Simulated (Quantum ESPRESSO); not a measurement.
# Bands by layer and vacuum level of monolayer H-MoS2, part 2 of 3

Aim: the bands that angle-resolved photoemission would see on monolayer H-MoS2, and the vacuum level.

What experiments report for this system:
- Band energy, valence band maximum at K above that at Gamma: 0.16 eV (scanning tunnelling spectroscopy; monolayer grown on HOPG; 77 K; Difference of STS thresholds assigned to K and Gamma; monolayer on graphite). “Determination of band alignment in the single-layer MoS2/WSe2 heterojunction”, 2015, pmc:4518320.
- Spin–orbit splitting, valence band splitting at K: 144 meV (ARPES, EDC fit, hv=31 eV; MBE-grown epitaxial monolayer islands on graphene/Ir(111); 20 K; From a fit to the energy distribution curve at K; supported on graphene/Ir(111)). “Narrow photoluminescence peak of epitaxial MoS2 on graphene/Ir(111)”, 2018, arxiv:1809.01886.
- Spin–orbit splitting, valence band splitting at K: 149 meV (nano-ARPES; CVD-grown monolayer transferred onto Au film, annealed in UHV; monolayer transferred onto Au film, substrate interaction renormalizes the bands; not freestanding). “Spectral functions of CVD grown MoS2 monolayers after chemical transfer onto Au surface”, 2020, arxiv:2008.02548.

Quantum ESPRESSO 7.5; DFT, PBE, plane waves, ultrasoft GBRV pseudopotentials, scalar-relativistic (the session's first sound run).

So far. Step 2 (The crystal that the slab is cut from: self-consistent …): At this level the gap is 0.89 eV on the k-mesh of the self-consistent run, which can miss the band edges.

## 8. Bands by layer

The bands are solved at chosen points on the fixed potential, and their plane-wave coefficients give each state's share by layer.

File bands.in:

```
&control
  calculation = 'bands'
  prefix = 'pes'
  outdir = './tmp'
  pseudo_dir = './pp'
  verbosity = 'high'
/
&system
  ibrav = 0
  nat = 3
  ntyp = 2
  ecutwfc = 40.0
  ecutrho = 200.0
  occupations = 'smearing'
  nbnd = 21
  smearing = 'fd'
  degauss = 0.00147
/
&electrons
  conv_thr = 3e-09
  mixing_beta = 0.3
  electron_maxstep = 120
  mixing_mode = 'local-TF'
  diago_full_acc = .true.
/
ATOMIC_SPECIES
S 32.0600 s_pbe_v1.4.uspp.F.UPF
Mo 95.9500 mo_pbe_v1.uspp.F.UPF
CELL_PARAMETERS angstrom
 3.168999940 0.000000000 0.000000000
 -1.584499970 2.744433170 0.000000000
 0.000000000 0.000000000 18.130295470
ATOMIC_POSITIONS crystal
S 0.666666670 0.333333330 0.586144250
Mo 0.333333330 0.666666670 0.500000000
S 0.666666670 0.333333330 0.413855750
K_POINTS crystal
48
 0.33333333 0.33333333 0.00000000 1
 0.31666667 0.31666667 0.00000000 1
 0.30000000 0.30000000 0.00000000 1
 0.28333333 0.28333333 0.00000000 1
 0.26666667 0.26666667 0.00000000 1
 0.25000000 0.25000000 0.00000000 1
 ! [... 40 more points ...]
 0.36666667 0.26666667 0.00000000 1
 0.35000000 0.30000000 0.00000000 1
```

Run with:

```console
$ OMP_NUM_THREADS=1 mpirun -n 8 pw.x -nk 8 -in bands.in > bands.out
```

The job ended after 12 s (8 MPI ranks of Arm Neoverse V1, shared host; 97 s of CPU time).

A(k,E), total over k along the path and E. Zero: valence-band maximum.

Ten even steps from '0' (0.02 eV⁻¹) to '9' (5.55 eV⁻¹), each cell a mean:
```
000000121000000001222233441000
332100002211111221122100003433
223443211379998533200122222122
001233456531112555554433322000
222012221000000001100000000222
000000000000000000000000000000
000000000000000000000000000000
000000000000000000000000000000
222000002222222220000000122222
000223343110000112222344210000
000123211123343222344211200000
012201221233543222332222243210
210022114453235443100000002122
221210122334443320122110001322
235433333200000233100122222232
332224421000000002442222222233
200021000000000000013211110012
123422221000000012210122222222
222110001222112210012210123322
000000000000110000000122210000
000000000000000000000000000000
000000000000000000000000000000
```
Columns: k along the path (Å⁻¹) from 0 to 3.13; rows upwards: E (eV) from -7.16 to 4.15.

A(k,E), top over k along the path and E. Zero: valence-band maximum.

Values in eV⁻¹, 12 rows by 16 columns, each cell a mean:
```
0.17 0.09 0.05 0.16 0.27 0.12 0.11 0.10 0.21 0.29 0.36 0.28 0.25 0.36 0.26 0.18
0.26 0.31 0.32 0.37 0.54 1.00 1.10 1.08 0.78 0.46 0.26 0.19 0.14 0.13 0.16 0.26
0.07 0.11 0.19 0.27 0.26 0.08 0.05 0.06 0.15 0.27 0.20 0.08 0.04 0.05 0.07 0.06
0.01 0.01 0.02 0.02 0.02 0.03 0.03 0.03 0.02 0.02 0.02 0.01 0.01 0.01 0.01 0.02
0.11 0.10 0.04 0.05 0.18 0.22 0.22 0.22 0.21 0.08 0.03 0.04 0.08 0.14 0.13 0.11
0.02 0.08 0.39 0.47 0.37 0.31 0.29 0.31 0.34 0.44 0.43 0.45 0.43 0.20 0.04 0.02
0.31 0.31 0.24 0.26 0.29 0.41 0.47 0.44 0.36 0.34 0.32 0.32 0.33 0.49 0.42 0.30
0.45 0.57 0.38 0.30 0.41 0.31 0.22 0.25 0.36 0.22 0.22 0.22 0.22 0.25 0.52 0.49
0.51 0.34 0.43 0.45 0.15 0.02 0.01 0.02 0.07 0.37 0.49 0.30 0.26 0.26 0.28 0.46
0.38 0.45 0.36 0.22 0.19 0.06 0.02 0.03 0.13 0.20 0.22 0.32 0.35 0.33 0.39 0.38
0.19 0.08 0.04 0.02 0.04 0.16 0.19 0.19 0.09 0.03 0.08 0.24 0.28 0.28 0.19 0.19
0.01 0.01 0.01 0.01 0.01 0.01 0.01 0.01 0.01 0.01 0.01 0.01 0.02 0.02 0.01 0.01
```
Columns: k along the path (Å⁻¹) from 0 to 3.13; rows upwards: E (eV) from -7.16 to 4.15.

A(k,E), middle over k along the path and E. Zero: valence-band maximum.

Ten even steps from '_' (0.01 eV⁻¹) to '@' (1.61 eV⁻¹), each cell a mean:
```
..__________::--..________________..----::--====++++::__....
++**++::..______::::..........::--::..----..........==%%##++
----**@@%%**==::::==%%@@@@@@%%++====--....::++****##++::::--
____::++******%%%%##--......--++######%%@@@@@@%%%%##++::____
****==..::====--..________________..................::++****
..________________________________________________________..
____________________________________________________________
::..__________________......____________________________..::
++**++::________--------::--------..____________..==++****++
____..==++++++++::..__________....--==----++++++--....______
________..::....__..::==++==::......::++++::......__________
__......__..::--..::====++====----====::::::::::::--::....__
::..____..::....**##%%++==++####**==::______________......::
__....::..__..----==##%%@@@@##++::..::----::....____..::..__
::--==------========..______..--++--..__..::::::::::::..--::
----::::::++++==..______________..==++==------::------------
..______::..__________________________..::::..::::....____..
..::--==----====::______________::----..____......::........
::::::....______::====--::--====--....::--::______..::--::::
______________________..::..______________....::....________
____________________________________________________________
____________________________________________________________
```
Columns: k along the path (Å⁻¹) from 0 to 3.13; rows upwards: E (eV) from -7.16 to 4.15.

Peaks of A(k,E) at the labelled points: for each region the eleven nearest the zero at most, each over 6 % of that point's highest, and the highest may be left out; weight and spread sum the levels within three half widths or 0.3 eV, so near peaks share levels. Peaks of the spectral function, the first 40 of 81 rows:

```csv
point,weight on,E (eV),A (1/eV),weight near the peak,rms spread of levels (eV)
K,total,-5.44,3.26,1,0
K,total,-4.6,3.379,1,0
K,total,-4.08,3.452,1,0
K,total,-3.54,3.391,1,0
K,total,-2.88,3.358,1,0
K,total,-2.16,3.288,1,0
K,total,0,3.215,1,0
K,total,1.72,3.23,1,0
K,total,3.08,3.319,1,0
K,total,3.6,3.31,1,0
K,top,-5.44,0.8,0.244,0
K,top,-4.6,1.069,0.319,0
K,top,-4.08,0.981,0.283,0
K,top,-3.54,0.915,0.266,0
K,top,-2.88,1.294,0.391,0
K,top,-2.16,0.988,0.3,0
K,top,0,0.364,0.112,0
K,top,1.72,0.187,0.055,0
K,top,3.08,0.953,0.294,0
K,top,3.6,0.487,0.142,0
K,middle,-5.44,0.962,0.297,0
K,middle,-4.6,0.53,0.149,0
K,middle,-4.08,0.885,0.255,0
K,middle,-3.54,1.331,0.407,0
K,middle,-2.88,0.258,0.062,0
K,middle,-2.16,0.946,0.29,0
K,middle,0,2.311,0.722,0
K,middle,1.72,2.391,0.744,0
K,middle,3.08,1.284,0.376,0
K,middle,3.6,1.976,0.605,0
Γ,total,-5.64,3.199,1,0
Γ,total,-2.6,6.479,2,0
Γ,total,-1.78,3.879,3,0.147
Γ,total,-1.48,6.732,2,0
Γ,total,-0.02,3.252,1,0
Γ,total,2.82,7.243,4,0.125
Γ,total,3.06,7.253,4,0.125
Γ,top,-5.64,0.693,0.217,0
Γ,top,-2.6,0.816,0.247,0
Γ,top,-1.8,1.108,0.308,0
```

States with weight above 0.08 nearest the zero at K of the zone, within the window kept, -5.8 to 4.2 eV (levels that the program groups as degenerate share a row):

```
E (eV)  weight, total  weight, top  weight, middle
 -5.43           1.00         0.24            0.30
 -4.60           1.00         0.32            0.15
 -4.08           1.00         0.28            0.26
 -3.55           1.00         0.27            0.41
 -2.88           1.00         0.39            0.06
 -2.16           1.00         0.30            0.29
  0.00           1.00         0.11            0.72
  1.72           1.00         0.06            0.74
  3.08           1.00         0.29            0.38
  3.60           1.00         0.14            0.60
```

States with weight above 0.08 nearest the zero at Γ of the zone, within the window kept, -5.8 to 4.2 eV (levels that the program groups as degenerate share a row):

```csv
E (eV),"weight, total","weight, top","weight, middle"
-5.64,1.00,0.22,0.51
-2.60,2.00,0.25,1.23
-1.79,1.00,0.31,0.20
-1.48,2.00,0.39,0.81
-0.02,1.00,0.22,0.36
2.81,2.00,0.57,0.59
3.06,2.00,0.67,0.51
```

States with weight above 0.08 nearest the zero at M of the zone, within the window kept, -5.8 to 4.2 eV (levels that the program groups as degenerate share a row):

| E (eV) | weight, total | weight, top | weight, middle |
| --- | --- | --- | --- |
| -5.79 | 1.00 | 0.28 | 0.25 |
| -4.81 | 1.00 | 0.34 | 0.15 |
| -4.08 | 1.00 | 0.24 | 0.44 |
| -3.16 | 1.00 | 0.21 | 0.36 |
| -1.88 | 1.00 | 0.33 | 0.23 |
| -0.94 | 1.00 | 0.33 | 0.16 |
| -0.62 | 1.00 | 0.18 | 0.50 |
| 2.30 | 1.00 | 0.05 | 0.85 |
| 2.81 | 1.00 | 0.10 | 0.69 |
| 3.90 | 1.00 | 0.21 | 0.40 |

## 9. With spin–orbit coupling: self-consistent run

This step: DFT, PBE, plane waves, norm-conserving PseudoDojo pseudopotentials, with spin-orbit coupling (Quantum ESPRESSO 7.5).

Spin–orbit coupling splits and shifts levels of heavy atoms, so the bands are solved again with spinors.

File scf.in:

```
&control
  calculation = 'scf'
  prefix = 'pes'
  outdir = './tmp'
  pseudo_dir = './pp'
  tprnfor = .true.
/
&system
  ibrav = 0
  nat = 3
  ntyp = 2
  ecutwfc = 80.0
  ecutrho = 320.0
  occupations = 'smearing'
  nbnd = 42
  smearing = 'fd'
  degauss = 0.00147
  noncolin = .true.
  lspinorb = .true.
/
&electrons
  conv_thr = 3e-09
  mixing_beta = 0.3
  electron_maxstep = 120
  mixing_mode = 'local-TF'
/
ATOMIC_SPECIES
S 32.0600 S.upf
Mo 95.9500 Mo.upf
CELL_PARAMETERS angstrom
 3.168999940 0.000000000 0.000000000
 -1.584499970 2.744433170 0.000000000
 0.000000000 0.000000000 18.130295470
ATOMIC_POSITIONS crystal
S 0.666666670 0.333333330 0.586144250
Mo 0.333333330 0.666666670 0.500000000
S 0.666666670 0.333333330 0.413855750
K_POINTS automatic
12 12 1 0 0 0
```

Run with:

```console
$ OMP_NUM_THREADS=1 mpirun -n 8 pw.x -nk 8 -in scf.in > scf.out
```

Wall time 2 min (8 MPI ranks).

Numbers from this step:

| Item | Value |
| --- | --- |
| free energy | -2515.5296 eV |
| Fermi energy | 0.1753 eV |
| gap on the k-mesh | 1.645 eV |

## 10. With spin–orbit coupling: planar potential

File pp.in:

```
&inputpp
  prefix = 'pes'
  outdir = './tmp'
  filplot = 'v.dat'
  plot_num = 11
/
```

File average.in:

```
1
v.dat
1.0
400
3
3.779
```

Run with:

```console
$ OMP_NUM_THREADS=1 pp.x -in pp.in > pp.out
$ OMP_NUM_THREADS=1 average.x < average.in > average.out
```

Run time: 1.6 s. Hardware: 1 MPI rank.

Numbers from this step:

```
ionisation potential, upper face                                    : 5.865 eV
upper vacuum level less the lowest empty level (Kohn–Sham affinity) : 4.220 eV
ionisation potential, lower face                                    : 5.865 eV
```

From the valence-band maximum. Table of planar mean, electrostatic potential by z:

| z (Å) | planar mean, electrostatic potential (eV) |
| --- | --- |
| 0.0 | 5.87 |
| 0.5 | 5.87 |
| 1.0 | 5.87 |
| 1.5 | 5.87 |
| 2.0 | 5.87 |
| 2.5 | 5.87 |
| 3.0 | 5.87 |
| 3.5 | 5.87 |
| 4.0 | 5.86 |
| 4.5 | 5.86 |
| 5.0 | 5.84 |
| 5.5 | 5.77 |
| 6.0 | 5.42 |
| 6.5 | 3.68 |
| 7.0 | -3.92 |
| 7.5 | -13.5 |
| 8.0 | -7.23 |
| 8.5 | -10.6 |
| 9.0 | -31.4 |
| 9.5 | -15.9 |
| 10.0 | -5.90 |
| 10.5 | -13.1 |
| 11.0 | -7.33 |
| 11.5 | 2.58 |
| 12.0 | 5.19 |
| 12.5 | 5.72 |
| 13.0 | 5.83 |
| 13.5 | 5.86 |
| 14.0 | 5.86 |
| 14.5 | 5.86 |
| 15.0 | 5.87 |
| 15.5 | 5.87 |
| 16.0 | 5.87 |
| 16.5 | 5.87 |
| 17.0 | 5.87 |
| 17.5 | 5.87 |
| 18.0 | 5.87 |

## 11. With spin–orbit coupling

The bands are solved at chosen points on the fixed potential.

Changes to bands.in since step 8:

```diff
@@ -11,8 +11,10 @@
   ntyp = 2
-  ecutwfc = 40.0
-  ecutrho = 200.0
+  ecutwfc = 80.0
+  ecutrho = 320.0
   occupations = 'smearing'
-  nbnd = 21
+  nbnd = 42
   smearing = 'fd'
   degauss = 0.00147
+  noncolin = .true.
+  lspinorb = .true.
 /
@@ -26,4 +28,4 @@
 ATOMIC_SPECIES
-S 32.0600 s_pbe_v1.4.uspp.F.UPF
-Mo 95.9500 mo_pbe_v1.uspp.F.UPF
+S 32.0600 S.upf
+Mo 95.9500 Mo.upf
 CELL_PARAMETERS angstrom
@@ -37,3 +39,3 @@
 K_POINTS crystal
-48
+61
  0.33333333 0.33333333 0.00000000 1
@@ -44,4 +46,4 @@
  0.25000000 0.25000000 0.00000000 1
- ! [... 40 more points ...]
- 0.36666667 0.26666667 0.00000000 1
- 0.35000000 0.30000000 0.00000000 1
+ ! [... 53 more points ...]
+ 0.34166667 0.31666667 0.00000000 1
+ 0.33333333 0.33333333 0.00000000 1
```

Run with:

```console
$ OMP_NUM_THREADS=1 mpirun -n 8 pw.x -nk 8 -in bands.in > bands.out
```

The job ended after 3.3 min (8 MPI ranks).

This step gave:

```
gap on the path              : 1.645 eV
least direct gap on the path : 1.645 eV
valence top on path          : -1.00e-4 eV
```

The electronic bands at the labelled points (eV, zero at the valence-band maximum; v1 is the highest filled band, c1 the lowest empty one):

| point | v4 | v3 | v2 | v1 | c1 | c2 | c3 | c4 |
| --- | --- | --- | --- | --- | --- | --- | --- | --- |
| K | -2.24 | -2.22 | -0.15 | 0.00 | 1.65 | 1.65 | 2.98 | 3.02 |
| halfway | -1.12 | -1.09 | -0.89 | -0.82 | 1.84 | 1.91 | 2.43 | 2.45 |
| Γ | -1.51 | -1.51 | -0.09 | -0.09 | 2.69 | 2.69 | 2.77 | 2.77 |
| halfway | -1.39 | -1.39 | -0.80 | -0.80 | 2.11 | 2.11 | 2.33 | 2.33 |
| M | -1.02 | -1.02 | -0.69 | -0.69 | 2.22 | 2.22 | 2.74 | 2.74 |
| halfway | -1.96 | -1.96 | -0.43 | -0.32 | 2.09 | 2.13 | 2.95 | 3.10 |
| K | -2.24 | -2.22 | -0.15 | 0.00 | 1.65 | 1.65 | 2.98 | 3.02 |

The path shows a direct gap of 1.65 eV (valence top at K, conduction bottom at K).

## 12. With PBEsol: self-consistent run

This step: DFT, PBEsol, plane waves, ultrasoft GBRV pseudopotentials, scalar-relativistic (Quantum ESPRESSO 7.5).

The run is repeated with PBEsol on the same cell, to see how much the levels hang on the functional.

Changes to scf.in since step 9:

```diff
@@ -11,10 +11,8 @@
   ntyp = 2
-  ecutwfc = 80.0
-  ecutrho = 320.0
+  ecutwfc = 40.0
+  ecutrho = 200.0
   occupations = 'smearing'
-  nbnd = 42
+  nbnd = 21
   smearing = 'fd'
   degauss = 0.00147
-  noncolin = .true.
-  lspinorb = .true.
 /
@@ -27,4 +25,4 @@
 ATOMIC_SPECIES
-S 32.0600 S.upf
-Mo 95.9500 Mo.upf
+S 32.0600 s_pbesol_v1.4.uspp.F.UPF
+Mo 95.9500 mo_pbesol_v1.uspp.F.UPF
 CELL_PARAMETERS angstrom
```

Run with:

```console
$ OMP_NUM_THREADS=1 mpirun -n 8 pw.x -nk 8 -in scf.in > scf.out
```

It took 13 s on 8 MPI ranks; 1.8 min of CPU time.

Numbers from this step:

* free energy: -2552.0573 eV
* Fermi energy: 0.1098 eV
* gap on the k-mesh: 1.723 eV

## 13. With PBEsol: planar potential

pp.in is that of step 10.

average.in is that of step 10.

Run with:

```console
$ OMP_NUM_THREADS=1 pp.x -in pp.in > pp.out
$ OMP_NUM_THREADS=1 average.x < average.in > average.out
```

Run time: 1.9 s. Hardware: 1 MPI rank.

Numbers from this step:

| Quantity | Value |
| --- | --- |
| ionisation potential, upper face | 5.990 eV |
| upper vacuum level less the lowest empty level (Kohn–Sham affinity) | 4.266 eV |
| ionisation potential, lower face | 5.990 eV |

From the valence-band maximum. Table of planar mean, electrostatic potential by z:

z (Å), planar mean, electrostatic potential (eV) and a bar from the least value:
```
      0.0        6.0 ##############################
      0.5        6.0 ##############################
      1.0        6.0 ##############################
      1.5        6.0 ##############################
      2.0        6.0 ##############################
      2.5        6.0 ##############################
      3.0        6.0 ##############################
      3.5        6.0 ##############################
      4.0        6.0 ##############################
      4.5        6.0 ##############################
      5.0        6.0 ##############################
      5.5        5.9 ##############################
      6.0        5.5 ##############################
      6.5        3.8 ############################
      7.0       -4.0 #####################
      7.5      -13.4 ############
      8.0       -7.3 ##################
      8.5      -11.1 ##############
      9.0      -26.8 
      9.5      -15.9 ##########
     10.0       -5.8 ###################
     10.5      -13.0 #############
     11.0       -7.5 ##################
     11.5        2.7 ###########################
     12.0        5.3 #############################
     12.5        5.9 ##############################
     13.0        6.0 ##############################
     13.5        6.0 ##############################
     14.0        6.0 ##############################
     14.5        6.0 ##############################
     15.0        6.0 ##############################
     15.5        6.0 ##############################
     16.0        6.0 ##############################
     16.5        6.0 ##############################
     17.0        6.0 ##############################
     17.5        6.0 ##############################
     18.0        6.0 ##############################
```

(Continued in part 3 of 3.)

[Logs are printed without paths, hosts, clocks, repeated set-up lines and the standing remarks that a program may print on its own settings, such as how far it seeks lower states.]

[Hosts, paths, dates, database ids (printed as entryN), source tags and the programs' standing remarks are cut or masked in the printed files.]

[Maps of the electrostatic potential energy from the unnamed code leave out the sawtooth potential of an applied field or a dipole correction, so their vacuum need not be flat; work functions include it.]
